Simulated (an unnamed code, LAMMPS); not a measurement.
## A ladder of settings on glassy 73SiO2-23BaO-4TiO2 (mol %) (72 atoms)

One fixed geometry of glassy 73SiO2-23BaO-4TiO2 (mol %) (72 atoms) is solved on a ladder of settings. A setting counts as converged where the r.m.s. difference of forces stays under 1 % of the r.m.s. force.

Method: Kohn-Sham DFT, PBE, PAW (set soft_2), plane waves, in the unnamed code.

### 1. The starting structure

The cell holds 72 atoms: 19 Si, 6 Ba, 1 Ti and 46 O. Cell: a = 10.303 Å, b = 10.303 Å, c = 10.303 Å, α = 90.0°, β = 90.0°, γ = 90.0°. 72 atoms (19 Si, 6 Ba, 1 Ti, 46 O) placed at random at 3.15 g/cm³, melted at 4000 K for 10 ps at fixed volume with the Morse and Coulomb pair potential with partial charges (Pedone, Malavasi, Menziani, Cormack and Segre, J. Phys. Chem. B 110, 11780 (2006)). Quenched from 4000 K to 300 K at 8 K/ps and fixed volume, held 10 ps at zero pressure.

What the set-up can't give: The quench rate of 8 K/ps is orders of magnitude faster than experiment, which tends to freeze in extra defects. The starting topology of bonds comes from the classical model, and needn't be the one that DFT or experiment would give. Sampling is at Γ alone, for a cell whose shortest periodic width is 10 Å. Spin–orbit coupling is left out, which matters for the levels of the heavy elements.

### 2. The classical run that made the cell

A classical potential makes the cell.

This step: classical MD, Morse and Coulomb pair potential with partial charges (Pedone, Malavasi, Menziani, Cormack and Segre, J. Phys. Chem. B 110, 11780 (2006)) (LAMMPS 22 Jul 2025 - Update 4).

The input, in.lmp:

```
# melt-quench of Si19Ba6Ti1O46
units metal
atom_style charge
boundary p p p
region box block 0 10.4112 0 10.4112 0 10.4112
create_box 4 box
mass 1 28.0850   # Si
mass 2 137.3270   # Ba
mass 3 47.8670   # Ti
mass 4 15.9990   # O
create_atoms 1 random 19 73422 NULL overlap 1.5 maxtry 2000
create_atoms 2 random 6 73429 NULL overlap 1.5 maxtry 2000
create_atoms 3 random 1 73436 NULL overlap 1.5 maxtry 2000
create_atoms 4 random 46 73443 NULL overlap 1.5 maxtry 2000
pair_style hybrid/overlay pedone 5.5 coul/long 8.0
pair_coeff * * coul/long
pair_coeff 1 4 pedone 0.340554 2.006700 2.100000 1   # Si-O
pair_coeff 2 4 pedone 0.065011 1.547596 3.393410 5   # Ba-O
pair_coeff 3 4 pedone 0.024235 2.254703 2.708943 1   # Ti-O
pair_coeff 4 4 pedone 0.042395 1.379316 3.618701 22   # O-O
set type 1 charge 2.4
set type 2 charge 1.2
set type 3 charge 2.4
set type 4 charge -1.2
kspace_style pppm 1.0e-4
neigh_modify delay 0 every 1 check yes
thermo_style custom step time temp pe press density
thermo_modify norm yes
timestep 0.002
thermo 100
min_style cg
minimize 1e-4 1e-4 200 2000
reset_timestep 0
velocity all create 4000 73423 mom yes dist gaussian
# [... 11 lines left out ...]
fix md all nvt temp 4000 300 0.2
run 231250 post no
unfix md
thermo 1666
fix md all npt temp 300 300 0.2 iso 0 0 2
run 5000 post no
unfix md
write_dump all custom glass.dump id type xs ys zs modify sort id
```

Command:

```sh
$ lmp -in in.lmp -log none -nocite
```

Numbers of over 12 decimals in the logs are rounded to 6 here.

The program printed:

```text
LAMMPS (22 Jul 2025 - Update 4)
Created orthogonal box = (0 0 0) to (10.4112 10.4112 10.4112)
Created 19 atoms
Created 6 atoms
Created 1 atoms
Created 46 atoms
PPPM initialization ...
  G vector (1/distance) = 0.38660767
  grid = 12 12 12
  estimated relative force accuracy = 4.6717276e-05
   Step          Time           Temp          PotEng         Press         Density
         0   0              0             -0.89010572     587171.02      3.1509687
        94   0.188          0             -15.676463     -24278.35       3.1509687
94 steps with 72 atoms
Minimization stats:
  Stopping criterion = energy tolerance
[... 17 lines left out ...]
[... 1 line left out ...]
5000 steps with 72 atoms
   Step          Time           Temp          PotEng         Press         Density
[... 12 lines left out ...]
231250 steps with 72 atoms
   Step          Time           Temp          PotEng         Press         Density
[... 1 line left out ...]
    238238   476.476        269.88856     -15.8054       -9669.1948      3.2626902
    239904   479.808        290.59935     -15.805979     -32.213754      3.2799821
    241570   483.14         294.63124     -15.806061     -67.521903      3.3047023
    242250   484.5          302.67527     -15.805956      5231.5581      3.2514872
5000 steps with 72 atoms
```

### 3. Plane-wave single point

This run is the reference for what follows, at a cutoff of 420 eV.

The input, input.yaml:

```yaml
crystal:
  lattice:
    - [10.30279, 0.0, 0.0]
    - [0.0, 10.30279, 0.0]
    - [0.0, 0.0, 10.30279]
  atoms:
    - { symbol: Si, position: [0.41232, 0.99671, 0.83515] }
    - { symbol: Si, position: [0.32641, 0.62654, 0.59352] }
    - { symbol: Si, position: [0.53274, 0.61773, 0.09595] }
    - { symbol: Si, position: [0.99218, 0.39271, 0.75058] }
    - { symbol: Si, position: [0.13682, 0.35139, 0.00817] }
    - { symbol: Si, position: [0.02675, 0.67237, 0.67581] }
    - { symbol: Si, position: [0.03987, 0.08436, 0.10382] }
    - { symbol: Si, position: [0.4688, 0.05716, 0.13325] }
    - { symbol: Si, position: [0.40095, 0.36291, 0.14688] }
    - { symbol: Si, position: [0.0066, 0.53466, 0.2236] }
    - { symbol: Si, position: [0.71296, 0.5819, 0.31622] }
    - { symbol: Si, position: [0.70805, 0.9929, 0.72903] }
    - { symbol: Si, position: [0.74839, 0.74194, 0.58182] }
    - { symbol: Si, position: [0.6684, 0.2917, 0.4021] }
    - { symbol: Si, position: [0.73465, 0.15312, 0.13427] }
    - { symbol: Si, position: [0.87846, 0.19738, 0.57613] }
    - { symbol: Si, position: [0.10544, 0.12223, 0.40414] }
    - { symbol: Si, position: [0.2188, 0.40862, 0.39374] }
    - { symbol: Si, position: [0.54909, 0.61249, 0.79415] }
    - { symbol: Ba, position: [0.23311, 0.80251, 0.30208] }
    - { symbol: Ba, position: [0.07674, 0.98973, 0.75242] }
    - { symbol: Ba, position: [0.45016, 0.97885, 0.4892] }
    - { symbol: Ba, position: [0.20725, 0.70985, 0.96557] }
    - { symbol: Ba, position: [0.8477, 0.77771, 0.01769] }
    - { symbol: Ba, position: [0.41341, 0.3094, 0.69582] }
    - { symbol: Ti, position: [0.72675, 0.40158, 0.93049] }
    - { symbol: O, position: [0.55081, 0.67021, 0.9442] }
    - { symbol: O, position: [0.96294, 0.12634, 0.47009] }
    - { symbol: O, position: [0.04284, 0.43291, 0.10266] }
    - { symbol: O, position: [0.55646, 0.03112, 0.76334] }
    - { symbol: O, position: [0.79068, 0.30388, 0.50932] }
    - { symbol: O, position: [0.09888, 0.20154, 0.01588] }
    - { symbol: O, position: [0.38612, 0.71894, 0.5001] }
    - { symbol: O, position: [0.7852, 0.10659, 0.64846] }
    - { symbol: O, position: [0.31417, 0.09844, 0.7817] }
    - { symbol: O, position: [0.18578, 0.01127, 0.46956] }
    - { symbol: O, position: [0.85597, 0.3806, 0.82255] }
    - { symbol: O, position: [0.72411, 0.22297, 0.27522] }
    - { symbol: O, position: [0.64295, 0.44232, 0.36022] }
    - { symbol: O, position: [0.00137, 0.50853, 0.65282] }
    - { symbol: O, position: [0.10859, 0.39534, 0.86037] }
    - { symbol: O, position: [0.72511, 0.67228, 0.44585] }
    - { symbol: O, position: [0.88012, 0.09506, 0.11079] }
    - { symbol: O, position: [0.16743, 0.26646, 0.42188] }
    - { symbol: O, position: [0.70983, 0.25815, 0.02037] }
    - { symbol: O, position: [0.36851, 0.8587, 0.79088] }
    - { symbol: O, position: [0.63345, 0.65069, 0.20656] }
    - { symbol: O, position: [0.08965, 0.10235, 0.25084] }
    - { symbol: O, position: [0.45209, 0.21505, 0.15048] }
    - { symbol: O, position: [0.38484, 0.66081, 0.12987] }
    - { symbol: O, position: [0.90204, 0.74204, 0.61142] }
    - { symbol: O, position: [0.4115, 0.58857, 0.72294] }
    - { symbol: O, position: [0.27346, 0.48714, 0.52185] }
    - { symbol: O, position: [0.28682, 0.36856, 0.03864] }
    - { symbol: O, position: [0.80543, 0.94876, 0.83286] }
    - { symbol: O, position: [0.01426, 0.69515, 0.82564] }
    - { symbol: O, position: [0.33458, 0.39414, 0.28625] }
    - { symbol: O, position: [0.85833, 0.54276, 0.2766] }
    - { symbol: O, position: [0.39223, 0.98603, 0.23742] }
    - { symbol: O, position: [0.11229, 0.49652, 0.3256] }
    - { symbol: O, position: [0.07947, 0.95303, 0.03432] }
    - { symbol: O, position: [0.50761, 0.45729, 0.09194] }
    - { symbol: O, position: [0.7659, 0.52883, 0.02323] }
    - { symbol: O, position: [0.42081, 0.01756, 0.99112] }
    - { symbol: O, position: [0.16951, 0.68618, 0.63144] }
    - { symbol: O, position: [0.70034, 0.88535, 0.61008] }
    - { symbol: O, position: [0.99182, 0.25583, 0.66786] }
    - { symbol: O, position: [0.042, 0.67681, 0.18034] }
    - { symbol: O, position: [0.59405, 0.45857, 0.82226] }
    - { symbol: O, position: [0.6539, 0.66654, 0.69432] }
    - { symbol: O, position: [0.55782, 0.21966, 0.47812] }
    - { symbol: O, position: [0.62489, 0.03686, 0.14015] }
kpoints:
  mp_grid: { grid: [1, 1, 1] }
hamiltonian:
  xc: pbe
scf:
  occupations: { method: gaussian, width: 0.05 }
output:
  forces: true
  stress: true
  populations: true
  dos:
    method: { smearing: { sigma: 0.1 } }
    de: 0.1
    projected: { site_lists: { Ba: [Ba], O: [O], Si: [Si], Ti: [Ti] } }
  eigenvalues: true
  write_density: true
  write_potential: true
  volumetric_format: npy
```

Command:

```sh
$ dft run input.yaml --threads 4 --pin off --max-ram 8192MiB --backend cpu --events-out ev --progress --plain --runs-dir out
```

The program printed:

```text
Engine: dft, aarch64-unknown-linux-gnu
Pseudopotentials: kind: paw
Pseudopotential: Si, paw, valence charge 4, recommended cutoff 420 eV (normal), Si.paw
Pseudopotential: Ba, paw, valence charge 10, recommended cutoff 420 eV (normal), Ba.paw
Pseudopotential: Ti, paw, valence charge 12, recommended cutoff 420 eV (normal), Ti.paw
Pseudopotential: O, paw, valence charge 6, recommended cutoff 420 eV (normal), O.paw
Functional definition: PBE
  parameter kappa = 0.804
  parameter beta = 0.066725
  exchange = pbe_x(kappa = kappa, mu = beta*pi^2/3)
  correlation = pbe_c(beta = beta)
Crystal: 72 atoms, lattice volume = 1093.615 Å³
Basis set: ecut = 420 eV, 21367 PW (Γ), exchange–correlation on 144×144×144 points (8 copies of the dense FFT grid, shifted against one another)
Bands: 284, of which v1, the nominal top of the filled ones, is band 212 counted from 1 (211 counted from 0)
Symmetry: 1 space group operations
Space group: P1 (ITA 1), of the structure as read, at distance tolerance 1.0e-4 Å
k-points: 1
Non-local potential: Si, projectors of the file, l = 0: 2, l = 1: 2, l = 2: 2
Non-local potential: Ba, projectors of the file, l = 0: 3, l = 1: 2, l = 2: 2, l = 3: 2
Non-local potential: Ti, projectors of the file, l = 0: 3, l = 1: 2, l = 2: 3, l = 3: 1
Non-local potential: O, projectors of the file, l = 0: 2, l = 1: 2, l = 2: 1
PAW form: soft (Blöchl's): semilocal exchange-correlation on the pseudo side does not see the compensation charge
PAW one-centre angular grid: Si, 110 points (default); XC on 64 Gauss nodes
PAW one-centre angular grid: Ba, 194 points (default); XC on 64 Gauss nodes
PAW one-centre angular grid: Ti, 590 points (default); XC on 64 Gauss nodes
PAW one-centre angular grid: O, 110 points (default); XC on 64 Gauss nodes
Initial density: superposition of atomic densities (neutral atoms: chi_scale 0, normalization atom), corrected by the library's trained network
Initial wavefunctions: pseudopotential atomic-orbital guess
Functional: x = pbe(κ = 0.804, μ = 0.219515), c = pbe(β = 0.066725)
SCF iter   1: F=—  HF=-76462.325864 eV  |F-HF|=—  |Δ(HF+E_count)|=         —  Δρ=2.40e-3  dr2=9.32e-2  ethr=1.77e-3  ⟨swp⟩=6.0  Hψ=1360  notcnv=0  defer=53
preconditioner: auto → Resta (q_TF=auto, 2.330 Å⁻¹)  ε∞=3.3  [insulator: Δε(μ)=3.795 eV  Ē_g=14.779 eV  σ=0.050 eV  W_gap=1.00  n_scr=250 (ndim 8)  ℏωp=22.6 eV  f_vac=0.141  D(μ)=0.00/eV (n_scr^D=0)  ε∞_Penn≈3.3]
SCF iter   2: F=—  HF=-76462.324272 eV  |F-HF|=—  |Δ(HF+E_count)|=   1.59e-3  Δρ=1.45e-3  dr2=2.18e-2  ethr=2.20e-5  ⟨swp⟩=2.0  Hψ=489  notcnv=0  defer=66
SCF iter   3: F=—  HF=-76462.325711 eV  |F-HF|=—  |Δ(HF+E_count)|=   1.44e-3  Δρ=8.34e-4  dr2=1.07e-2  ethr=5.14e-6  ⟨swp⟩=2.0  Hψ=434  notcnv=0  defer=66
SCF iter   4: F=—  HF=-76462.325884 eV  |F-HF|=—  |Δ(HF+E_count)|=   1.73e-4  Δρ=3.61e-4  dr2=1.95e-3  ethr=2.52e-6  ⟨swp⟩=2.0  Hψ=433  notcnv=0  defer=66
SCF iter   5: F=—  HF=-76462.325826 eV  |F-HF|=—  |Δ(HF+E_count)|=   5.80e-5  Δρ=1.32e-4  dr2=2.29e-4  ethr=4.61e-7  ⟨swp⟩=2.0  Hψ=429  notcnv=0  defer=66
SCF iter   6: F=—  HF=-76462.325872 eV  |F-HF|=—  |Δ(HF+E_count)|=   4.54e-5  Δρ=5.44e-5  dr2=3.68e-5  ethr=5.40e-8  ⟨swp⟩=2.0  Hψ=428  notcnv=0  defer=66
SCF iter   7: F=—  HF=-76462.327059 eV  |F-HF|=—  |Δ(HF+E_count)|=   1.19e-3  Δρ=2.05e-5  dr2=4.74e-6  ethr=8.69e-9  ⟨swp⟩=3.0  Hψ=496  notcnv=0  defer=67
SCF iter   8: F=—  HF=-76462.327061 eV  |F-HF|=—  |Δ(HF+E_count)|=   2.11e-6  Δρ=9.36e-6  dr2=9.51e-7  ethr=1.12e-9  ⟨swp⟩=2.0  Hψ=387  notcnv=0  defer=67
SCF iter   9: F=—  HF=-76462.327062 eV  |F-HF|=—  |Δ(HF+E_count)|=   3.33e-7  Δρ=3.37e-6  dr2=1.22e-7  ethr=2.24e-10  ⟨swp⟩=2.0  Hψ=388  notcnv=0  defer=67
SCF iter  10: F=-76462.327062 eV  HF=-76462.327062 eV  |F-HF|=9.15e-9  |Δ(HF+E_count)|=   3.00e-8  Δρ=1.71e-6  dr2=3.17e-8  ethr=2.36e-11  ⟨swp⟩=24.0  Hψ=2901  notcnv=0
SCF 1 converged in 10 iterations: F = -76462.327062 eV  dr2 = 3.17e-8
  greatest PAW one-centre occupation: 0.999 electrons in one spin orbital (limit 2), on the Ti atom at site 25 (counted from 0), in its partial waves of l = 0
WARN: The input density's exchange-correlation potential varies sharply where the density is thin. Do not read a vacuum level from v_tot or v_xc, or from such a field of the output density. On a cell that repeats whose density bears no net charge and no dipole along the vacuum's axis use v_es (v_loc + v_h of the components); [...]
SCF converged after 10 iterations
Free energy (F): -76462.327062 eV
Harris-Foulkes:  -76462.327062 eV  (|F-HF|=9.15e-9)
Internal energy: -76462.327062 eV  (E = F + TS)
E sigma→0 (E₀):  -76462.327062 eV
Fermi energy:    6.251476 eV
--- Per-component energies (eV) ---
  E_band       = -1890.539778
  E_kinetic    = 10367.425262
  E_local      = -28276.034641  (includes V_loc(G=0)·N_el)
  E_nonlocal   = 3021.421689
  E_hartree    = 10670.900195
  E_xc         = -5597.321175
  E_vxc        = -6218.929271  (∫ρ·V_xc dr)
  E_paw        = -49461.239851  (= ΣΔE_a)
  E_vpaw       = -2126.341219  (= ΣTr[D̂ρ^β])
  E_aug_tail   = 0.117929  (compensation charges beyond the density's cutoff)
  E_ewald      = -17187.596470
  E_smearing   = -0.000000  (= −TS)
  E_closure    = 0.000000  (closes the sum)
  Σ components = -76462.327062   (vs F -76462.327062, Δ=0.00e0)
--- Forces (eV/Å), atoms counted from 1 ---
  atom   1  Si     1.19361718    -0.67695040     0.97466441
  atom   2  Si    -4.13626864    -1.63943516     1.37827979
  atom   3  Si    -4.41370302    -1.69895378    -1.69354489
  atom   4  Si    -0.70986150    -1.13398861     0.96570877
  atom   5  Si    -1.22661775    -0.40914626     0.54909172
  atom   6  Si    -2.65170956    -4.48527002     0.97863996
  atom   7  Si    -0.78956805    -0.00747084    -0.23134962
  atom   8  Si     0.41733122     2.09978549    -1.59545794
  atom   9  Si    -0.71032132    -1.57123415     0.94188157
  atom  10  Si    -1.04147453     0.07986728    -2.16428043
  atom  11  Si     0.72085049    -3.75760171     2.76366167
  atom  12  Si    -0.31855655     0.69072334    -0.85580451
  atom  13  Si    -1.18876079    -1.58601052     1.93885570
  atom  14  Si     1.22445633     1.01196979     1.17834155
[...]
atom  71  O     -2.02964485    -0.72169702     0.76248446
  atom  72  O      1.79136804    -0.53607081    -0.27090892
  max |Σ_I F_I| component: 1.12e-4 eV/Å
--- Stress (GPa, compression-positive) ---
        4.448052      -0.062702       1.491109
       -0.062703       6.240399      -1.817630
        1.491108      -1.817633       5.700138
  P = ⅓ Tr σ = 5.4629 GPa (54.629 kbar)
--- Band table (eV) ---
  k-point 0: bands = ["-50.6329", "-27.2232", "-27.1944", "-27.0758", [... 268 levels ...], "12.8872", "12.9251", "12.9649", "13.0509", "13.1042", "13.1679", "13.1957", "13.2084", "13.2665", "13.3313", "13.3400", "13.3465"]
--- Löwdin populations: 72 sites ---
  site symbol       q [e]
     0     Si      2.3905
     1     Si      2.3139
     2     Si      2.3036
[...]
71      O      6.8235
  spilling = 0.013409 (of n_electrons = 424.000000)
```

The job ended after 36 s (4 threads of Arm Neoverse N1, shared host; peak memory 1.3 GiB; 1.7 min of CPU time).

The column dr2 measures how far the density is from self-consistency, as an energy; F and HF (Harris–Foulkes) agree once it is small.

The program notes that the exchange-correlation potential is rough where the density is thin.

The run gave:

| Item | Value |
| --- | --- |
| free energy | -76462.3271 eV |
| free energy per atom | -1061.9768 eV/atom |
| SCF cycles | 10 |
| pressure | 5.463 GPa |
| r.m.s. force component | 1.317 eV/Å |
| longest force | 5.302 eV/Å |
| Fermi energy | 6.251 eV |
| gap (highest filled to lowest empty level) | 3.772 eV |
| spilling of the projection | 0.01341 |

The r.m.s. force component of 1.3 eV/Å and the pressure of 5.5 GPa set the scale for the differences below.

### 4. Cutoff 300 eV

The basis is cut, and this run measures the price in accuracy. It goes from 420 to 300 eV.

input.yaml, the sections that differ from step 3:

```yaml
output:
  forces: true
  stress: true
  populations: intrinsic
  dos:
    method: { smearing: { sigma: 0.15 } }
    de: 0.1
    projected: { site_lists: { Ba: [Ba], O: [O], Si: [Si], Ti: [Ti] } }
  eigenvalues: true
basis:
  ecutwfc: "300 eV"
# crystal, kpoints, hamiltonian, scf: as in step 3
```

The program printed:

```text
Warning: basis.ecutwfc = 300 eV is below the records' recommended 420 eV, and the density's cutoff is lower with it unless basis.ecutrho_ratio is high enough to keep the records' density cutoff: compare with a run at a higher cutoff
[...]
Crystal: 72 atoms, lattice volume = 1093.615 Å³
Basis set: ecut = 300 eV, 12965 PW (Γ), exchange–correlation on 120×120×120 points (8 copies of the dense FFT grid, shifted against one another)
Bands: 284, of which v1, the nominal top of the filled ones, is band 212 counted from 1 (211 counted from 0)
Symmetry: 1 space group operations
[...]
k-points: 1
[...]
SCF iter   1: F=—  HF=-76441.957444 eV  |F-HF|=—  |Δ(HF+E_count)|=         —  Δρ=1.66e-2  dr2=8.19e-1  ethr=1.77e-3  ⟨swp⟩=7.0  Hψ=1381  notcnv=0  defer=52
[...]
SCF iter  11: F=-76441.962187 eV  HF=-76441.962187 eV  |F-HF|=1.43e-9  |Δ(HF+E_count)|=   1.57e-9  Δρ=9.70e-7  dr2=1.18e-8  ethr=2.36e-11  ⟨swp⟩=5.0  Hψ=992  notcnv=0
SCF 1 converged in 11 iterations: F = -76441.962187 eV  dr2 = 1.18e-8
[...]
SCF converged after 11 iterations
Free energy (F): -76441.962187 eV
[...]
Internal energy: -76441.962187 eV  (E = F + TS)
E sigma→0 (E₀):  -76441.962187 eV
Fermi energy:    6.230671 eV
[...]
--- Forces (eV/Å), atoms counted from 1 ---
  atom   1  Si     1.24364394    -0.66858408     0.97956370
  atom   2  Si    -4.18211274    -1.61898983     1.35878886
  atom   3  Si    -4.38395175    -1.70735042    -1.70911622
  atom   4  Si    -0.70303101    -1.13428179     0.97768716
  atom   5  Si    -1.22529229    -0.40257011     0.57105389
  atom   6  Si    -2.64570550    -4.52635129     0.94785096
  atom   7  Si    -0.79890397     0.00851196    -0.21775631
  atom   8  Si     0.40382124     2.11044401    -1.58161040
  atom   9  Si    -0.70988127    -1.56823904     0.95697124
  atom  10  Si    -1.05814013     0.03900553    -2.17087882
  atom  11  Si     0.72133842    -3.76884541     2.77115707
  atom  12  Si    -0.33557491     0.68950601    -0.82932341
  atom  13  Si    -1.21119042    -1.62046997     1.95679914
  atom  14  Si     1.23270827     1.01177683     1.18560648
[...]
atom  71  O     -2.04469704    -0.74204876     0.77305619
  atom  72  O      1.80090262    -0.53695753    -0.26542217
  max |Σ_I F_I| component: 1.26e-4 eV/Å
--- Stress (GPa, compression-positive) ---
        4.383532      -0.075506       1.494913
       -0.075507       6.182153      -1.826015
        1.494912      -1.826019       5.641219
  P = ⅓ Tr σ = 5.4023 GPa (54.023 kbar)
--- Band table (eV) ---
[...]
--- intrinsic populations: 72 sites ---
  site symbol       q [e]
     0     Si      2.3964
     1     Si      2.3185
     2     Si      2.3072
[...]
71      O      6.9345
  spilling = 0.000000 (of n_electrons = 424.000000)
```

It took 24 s on 4 threads; peak memory 0.91 GiB; 68 s of CPU time.

The program notes that the cutoff lies under the one recommended for these potentials.

Forces differ from the reference by 22 meV/Å r.m.s., 1.7 % of their size, over a tolerance of 1 %; the energy by +283 meV/atom, the pressure by -0.061 GPa and the gap by -0.030 eV. The setting is coarser than the default on purpose.

[end of part 1 of 3]

[Logs are printed without paths, hosts, clocks, repeated set-up lines and the standing remarks that a program may print on its own settings, such as how far it seeks lower states.]

[Hosts, paths, dates, database ids (printed as entryN), source tags and the programs' standing remarks are cut or masked in the printed files.]
